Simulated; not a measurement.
## CaO (Lime, Fm-3m): ε∞ across the axis, mean against strain, fitted and tested on a withheld row

System: CaO (Lime, Fm-3m), 1 O and 1 Ca in the cell. From the study “CaO (Lime, Fm-3m): modes against biaxial strain in the (111) plane”.

Method: DFT LDA, scalar-relativistic, plane waves, PAW; PAW set soft_1. Settings shared by all rows: cutoff 420 eV, 8×8×8 k-mesh. The PAW files were made for PBE; the program adapts parts of them to the functional of the run, but their partial waves stay those of PBE, an approximation that was not tested in this session. Only the zone centre was solved, so an instability at another wavevector cannot show here.

Stress is positive in compression; energies are extrapolated to zero smearing, and E0 is that at rest; the axis is the normal of the plane; the edges not held and the atoms are relaxed in each cell.

Computed values, one withheld:

```csv
strain (%),"ε∞ across the axis, mean"
-4,3.9023
-3,?
-2,3.8862
-1,3.8826
0,3.8815
1,3.8832
2,3.8871
3,3.8932
4,3.9017
```

Q: What ε∞ across the axis, mean should the row at strain = -3 % hold? Fit a suitable law to the other rows.

**Law.** No simple law fixes how ε∞ follows the strain; it is smooth while the state stays the same, so a cubic is fitted. In symbols, ε∞ = c0 + c1 x + c2 x² + c3 x³, x in %.

**Fit.** Least squares on 8 rows gives c0 = 3.88156, c1 = 3.0397e-4, c2 = 0.0012758 and c3 = -2.3963e-5.

```csv
strain (%),computed,fit,computed − fit
-4,3.9023,3.90229,0.00001
-2,3.8862,3.88625,-0.00005
-1,3.8826,3.88256,0.00004
0,3.8815,3.88156,-0.00006
1,3.8832,3.88312,0.00008
2,3.8871,3.88708,0.00002
3,3.8932,3.89331,-0.00011
4,3.9017,3.90166,0.00004
```

At zero strain ε∞ changes by 0.00783 % for each percent of strain.

**Prediction.** At strain = -3 % the law predicts 3.89278. The computed value is 3.8927, 0.00008 below the prediction (under 0.1 % of it). The row lies between fitted rows, so this is an interpolation. The miss is 1.3 times the rms residual of the fit, 0.00006.

Wall times in the study that this comes from, which may hold more runs than are used here (LDA, CaO, 2 atoms, k-mesh 8×8×8, cutoff 420 eV), all on 4 threads of Intel Xeon at 2.50GHz (Skylake/Cascade Lake), shared host:

| run | runs | wall time |
| --- | --- | --- |
| cell relaxation | 10 | 1.5 to 8.5 s each |
| DFPT phonons | 9 | 14 to 28 s each |

[Logs are printed without paths, hosts, clocks, repeated set-up lines and the standing remarks that a program may print on its own settings, such as how far it seeks lower states.]

[Hosts, paths, dates, database ids (printed as entryN), source tags and the programs' standing remarks are cut or masked in the printed files.]
